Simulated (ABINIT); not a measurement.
# Quasiparticle gap of RbCl (Pm-3m) in ABINIT

Aim: the G0W0 gap of RbCl (Pm-3m) on LDA, step by step.

Main program and level: ABINIT 10.8.3; LDA and many-body steps on it, plane waves.

Most raw output is cut from this account.

## Step 1: Set-up

It takes space group Pm-3m (No. 221, cubic). The conventional cell has a = 3.936 Å, b = 3.936 Å, c = 3.936 Å, α = 90.00°, β = 90.00°, γ = 90.00°. Nearest to Rb lie 8 Cl at 3.41 Å. Nearest to Cl lie 8 Rb at 3.41 Å. Farther neighbours and most contacts between anions are not listed.

The cell and positions are those that the Materials Project relaxed with its own functionals (PBE, PBE+U or r2SCAN), kept fixed. This is not the form that RbCl usually takes at ambient conditions.

## Step 2: Ground state

This step: ABINIT 10.8.3; DFT, LDA, plane waves, norm-conserving pseudopotentials.

The ground-state density comes first.

run.abi reads:

```
acell 3*1.0 Angstrom
rprim 
  3.935970510000 0.000000000000 0.000000000000
  0.000000000000 3.935970510000 0.000000000000
  0.000000000000 0.000000000000 3.935970510000
ntypat 2
znucl 37 17
natom 2
typat 1 2
xred 
  0.000000000000 0.000000000000 0.000000000000
  0.500000000000 0.500000000000 0.500000000000
pp_dirpath "pseudos"
pseudos "Rb.upf, Cl.upf"
ecut 24
ngkpt 6 6 6
nshiftk 1
shiftk 0 0 0
kptopt 1
chksymbreak 0
nband 13
occopt 1
tolvrs 1e-10
nstep 60
prtwf 0
optforces 0
optstress 0
indata_prefix "in"
outdata_prefix "out"
tmpdata_prefix "tmp"
```

Started as:

```bash
OMP_NUM_THREADS=1 mpirun -n 4 abinit run.abi > log
```

It took 6.5 s on 4 MPI ranks of Arm Neoverse V1, shared host; peak memory 0.27 GiB; 26 s of CPU time.

Numbers from this step:

```
total energy               : -1187.7837 eV
gap                        : 4.523 eV
k of the valence top       : 0.5, 0.5, 0
k of the conduction bottom : 0, 0, 0
least direct gap           : 4.620 eV
```

The gap is indirect, with the least direct gap 0.10 eV higher.

## Step 3: Bands along the symmetry lines

The cheap functional maps the bands first; the places of the edges decide which points the dearer methods must see.

run.abi reads:

```
acell 3*1.0 Angstrom
rprim 
  3.935970510000 0.000000000000 0.000000000000
  0.000000000000 3.935970510000 0.000000000000
  0.000000000000 0.000000000000 3.935970510000
ntypat 2
znucl 37 17
natom 2
typat 1 2
xred 
  0.000000000000 0.000000000000 0.000000000000
  0.500000000000 0.500000000000 0.500000000000
pp_dirpath "pseudos"
pseudos "Rb.upf, Cl.upf"
ecut 24
iscf -2
irdden 1
kptopt 0
nkpt 50
kpt 
  0.00000000 0.00000000 0.00000000
  0.00000000 0.06250000 0.00000000
  0.00000000 0.12500000 0.00000000
  0.00000000 0.18750000 0.00000000
  0.00000000 0.25000000 0.00000000
  0.00000000 0.31250000 0.00000000
  0.00000000 0.37500000 0.00000000
  0.00000000 0.43750000 0.00000000
  0.00000000 0.50000000 0.00000000
  0.06250000 0.50000000 0.00000000
  0.12500000 0.50000000 0.00000000
  0.18750000 0.50000000 0.00000000
  0.25000000 0.50000000 0.00000000
  0.31250000 0.50000000 0.00000000
  0.37500000 0.50000000 0.00000000
  0.43750000 0.50000000 0.00000000
  0.50000000 0.50000000 0.00000000
  0.43750000 0.43750000 0.00000000
  0.37500000 0.37500000 0.00000000
  0.31250000 0.31250000 0.00000000
  0.25000000 0.25000000 0.00000000
  0.18750000 0.18750000 0.00000000
  0.12500000 0.12500000 0.00000000
  0.06250000 0.06250000 0.00000000
  0.00000000 0.00000000 0.00000000
  0.06250000 0.06250000 0.06250000
  0.12500000 0.12500000 0.12500000
  0.18750000 0.18750000 0.18750000
  0.25000000 0.25000000 0.25000000
  0.31250000 0.31250000 0.31250000
  0.37500000 0.37500000 0.37500000
  0.43750000 0.43750000 0.43750000
  0.50000000 0.50000000 0.50000000
  0.43750000 0.50000000 0.43750000
  0.37500000 0.50000000 0.37500000
  0.31250000 0.50000000 0.31250000
  0.25000000 0.50000000 0.25000000
  0.18750000 0.50000000 0.18750000
  0.12500000 0.50000000 0.12500000
  0.06250000 0.50000000 0.06250000
  0.00000000 0.50000000 0.00000000
  0.50000000 0.50000000 0.50000000
  0.50000000 0.50000000 0.43750000
  0.50000000 0.50000000 0.37500000
  0.50000000 0.50000000 0.31250000
  0.50000000 0.50000000 0.25000000
  0.50000000 0.50000000 0.18750000
  0.50000000 0.50000000 0.12500000
  0.50000000 0.50000000 0.06250000
  0.50000000 0.50000000 0.00000000
istwfk *1
nband 15
nbdbuf 2
tolwfr 1e-08
nstep 40
prtwf 0
prtvol 0
indata_prefix "in"
outdata_prefix "out"
tmpdata_prefix "tmp"
```

Elapsed: 9 s, on 4 MPI ranks; peak memory 0.26 GiB.

Numbers from this step:

```
gap                        : 4.523 eV
k of the valence top       : 0.5, 0.5, 0
k of the conduction bottom : 0, 0, 0
least direct gap           : 4.620 eV
```

The gap is 4.523 eV, as in the run before at this level.

The electronic bands at the labelled points (eV, zero at the top of the highest filled band; v1 is the highest filled band, c1 the lowest empty one):

```
    point     v4     v3     v2     v1    c1    c2    c3     c4
        Γ  -8.39  -0.10  -0.10  -0.10  4.52  5.93  5.93  10.83
  halfway  -8.36  -0.96  -0.15  -0.15  5.87  6.42  7.15  10.53
        X  -8.32  -1.61  -0.21  -0.21  7.29  7.81  7.97   9.49
  halfway  -8.29  -1.24  -0.57  -0.11  6.63  7.29  8.85   9.41
        M  -8.27  -0.86  -0.86   0.00  5.84  6.64  8.64   8.64
  halfway  -8.32  -0.95  -0.55  -0.13  6.37  6.96  8.04   9.51
        Γ  -8.39  -0.10  -0.10  -0.10  4.52  5.93  5.93  10.83
  halfway  -8.50  -0.73  -0.67  -0.67  7.37  8.08  8.08   8.65
        R  -8.73  -1.27  -1.27  -1.27  9.31  9.31  9.31   9.53
  halfway  -8.53  -1.14  -0.79  -0.48  7.45  7.85  8.09   9.24
        X  -8.32  -1.61  -0.21  -0.21  7.29  7.81  7.97   9.49
jump to R  -8.73  -1.27  -1.27  -1.27  9.31  9.31  9.31   9.53
  halfway  -8.51  -1.07  -1.07  -0.71  7.20  8.06  8.71   8.71
        M  -8.27  -0.86  -0.86   0.00  5.84  6.64  8.64   8.64
```

## Step 4: Empty states on the mesh, 2×2×2 mesh, 37 bands

The sums over transitions need many empty states on a uniform mesh; this step solves for them.

run.abi reads:

```
acell 3*1.0 Angstrom
rprim 
  3.935970510000 0.000000000000 0.000000000000
  0.000000000000 3.935970510000 0.000000000000
  0.000000000000 0.000000000000 3.935970510000
ntypat 2
znucl 37 17
natom 2
typat 1 2
xred 
  0.000000000000 0.000000000000 0.000000000000
  0.500000000000 0.500000000000 0.500000000000
pp_dirpath "pseudos"
pseudos "Rb.upf, Cl.upf"
ecut 24
ngkpt 2 2 2
nshiftk 1
shiftk 0 0 0
kptopt 1
chksymbreak 0
iscf -2
irdden 1
istwfk *1
nband 37
nbdbuf 4
tolwfr 1e-09
nstep 60
prtvol 0
indata_prefix "in"
outdata_prefix "out"
tmpdata_prefix "tmp"
```

Elapsed: 4.2 s, on 4 MPI ranks; peak memory 0.24 GiB.

Numbers from this step:

| Property | Result |
| --- | --- |
| gap | 4.523 eV |
| k of the valence top | 0.5, 0.5, 0 |
| k of the conduction bottom | 0, 0, 0 |
| least direct gap | 4.620 eV |
| k points computed | 4 |
| lowest point of the top converged band, above the valence top | 27.69 eV |

On this mesh the gap is 4.523 eV.

## Step 5: Screening, 2×2×2 mesh, 33 bands, screening to 87.1 eV

The RPA dielectric matrix is built and inverted for each q.

This step: RPA screening on LDA, plane waves, norm-conserving pseudopotentials.

run.abi: that of step 4 with these lines changed.

```diff
@@ -20,10 +20,11 @@
 chksymbreak 0
-iscf -2
-irdden 1
 istwfk *1
-nband 37
-nbdbuf 4
-tolwfr 1e-09
-nstep 60
-prtvol 0
+occopt 1
+irdwfk 1
+optdriver 3
+nband 33
+ecuteps 3.2
+inclvkb 2
+awtr 1
+symchi 1
 indata_prefix "in"
```

Run time: 2.7 s. Hardware: 4 MPI ranks; peak memory 0.09 GiB; 10 s of CPU time.

Numbers from this step:

```yaml
eps_infinity_with_local_fields_on_this_mesh_along_the_program_s_q_direction: 3.130
the_same_without_local_fields: 3.616
plasma_frequency: 19.02 eV
plane_waves_in_the_screening_matrix: 93
```

Local fields lower ε∞ by 13 %. On a Γ-centred mesh this coarse the value itself is usually too large, while a short band sum pulls it down.

## Step 6: Self-energy, 2×2×2 mesh, 33 bands, screening to 87.1 eV

The self-energy is evaluated for the states that the input lists, and the levels follow from it, in one-shot runs by the linearised quasiparticle equation.

This step: G0W0 on LDA, plane waves, norm-conserving pseudopotentials.

run.abi: that of step 5 with these lines changed.

```diff
@@ -23,8 +23,17 @@
 irdwfk 1
-optdriver 3
+optdriver 4
 nband 33
+gwcalctyp 0
+ecutsigx 24
+symsigma 1
+nkptgw 2
+kptgw 
+  0.5000000000 0.5000000000 0.0000000000
+  0.0000000000 0.0000000000 0.0000000000
+bdgw 
+  6 10
+  6 11
 ecuteps 3.2
-inclvkb 2
-awtr 1
-symchi 1
+irdscr 1
+ppmodel 1
 indata_prefix "in"
```

The job ended after 2.7 s (4 MPI ranks; peak memory 0.11 GiB; 11 s of CPU time).

This step gave:

```yaml
g0w0_gap_on_the_points_computed: 7.26 eV
starting_gap_on_the_mesh: 4.523 eV
k_of_the_valence_top: 0.5, 0.5, 0
k_of_the_conduction_bottom: 0, 0, 0
z_at_the_valence_top: 0.806
z_at_the_conduction_bottom: 0.859
least_direct_g0w0_gap_on_the_computed_points: 7.352 eV
```

The gap on the mesh goes from 4.52 eV to 7.26 eV, a correction of +2.74 eV.

Limits: finite bands, cutoff and mesh; no spin-orbit coupling; coarse k mesh. v1 is the top filled band, c1 the lowest empty one. The levels before and after the correction (eV, zero at the valence-band top of each column):

```
           conduction bottom  valence top
Kohn-Sham               4.52         0.00
     G0W0               7.26         0.00
```

```
                       level  energy (eV)
Kohn-Sham  (0.5 0.5 0) v3-v2       -0.864
Kohn-Sham     (0.5 0.5 0) v1        0.000
Kohn-Sham     (0.5 0.5 0) c1        5.837
Kohn-Sham     (0.5 0.5 0) c2        6.638
Kohn-Sham            Γ v3-v1       -0.097
Kohn-Sham               Γ c1        4.523
Kohn-Sham            Γ c2-c3        5.927
     G0W0  (0.5 0.5 0) v3-v2       -0.908
     G0W0     (0.5 0.5 0) v1        0.000
     G0W0     (0.5 0.5 0) c1        8.757
     G0W0     (0.5 0.5 0) c2        9.704
     G0W0            Γ v3-v1       -0.092
     G0W0               Γ c1        7.260
     G0W0            Γ c2-c3        8.913
```

## Step 7: Where the time went

Times are wall times on 4 MPI ranks of Arm Neoverse V1, shared host, good to a factor of about two.

```
                          step   time  share  memory (GiB)
                  ground state  6.5 s   26 %          0.27
bands along the symmetry lines    9 s   36 %          0.26
      empty states on the mesh  4.2 s   17 %          0.24
                     screening  2.7 s   11 %          0.09
                   self-energy  2.7 s   11 %          0.11
```

## Step 8: What came out

| Property | Result |
| --- | --- |
| LDA gap | 4.52 eV, indirect |
| G0W0 gap on the mesh | 7.26 eV |
| GW settings | 2×2×2 mesh, 33 bands, screening to 87.1 eV, Godby-Needs plasmon pole |
| known limits | not at the basis limit; no spin-orbit coupling; coarse k mesh |

G0W0 moves the gap on the mesh from 4.52 eV to 7.26 eV (+2.74 eV), with Z of 0.81 and 0.86 at the edges. Local fields lower the RPA ε∞ on this mesh from 3.62 to 3.13; a Γ-centred mesh this coarse tends to raise both, most where the direct gap is narrow, while a short band sum lowers them. Only 2 of the mesh's irreducible points were corrected, so a valley elsewhere could overtake. Bands and cutoff are finite, so the gap is not at the basis limit. The miss can reach some tenths of an eV and take either sign; the mesh is an error of its own. In the G0W0 run levels were corrected at 2 k points alone, so a gap called «on the mesh» is the least over those, and an edge elsewhere would be missed. The 2×2×2 mesh is coarse for this cell, which bears on the long-range parts of exchange and screening. The many-body steps are scalar-relativistic: spin-orbit coupling is not in them.

[Paths, hosts, dates, memory and timing lines, banners, echoed tables and standing remarks are left out of the program output.]

[Logs are printed without paths, hosts, clocks, repeated set-up lines and the standing remarks that a program may print on its own settings, such as how far it seeks lower states.]

[Runs of the session that timed out or met a known fault of the program may be left out.]

[Hosts, paths, dates, database ids (printed as entryN), source tags and the programs' standing remarks are cut or masked in the printed files.]

[G0W0 gaps are taken among the corrected bands and points alone; a level outside them can change the order at an edge.]

[Where the unnamed code stands beside ABINIT at settings called matched, ABINIT's density can come from a denser mesh and the files from another edition; pairs whose starting gaps differed by over 0.03 eV were left out, so agreement reads better than it is.]
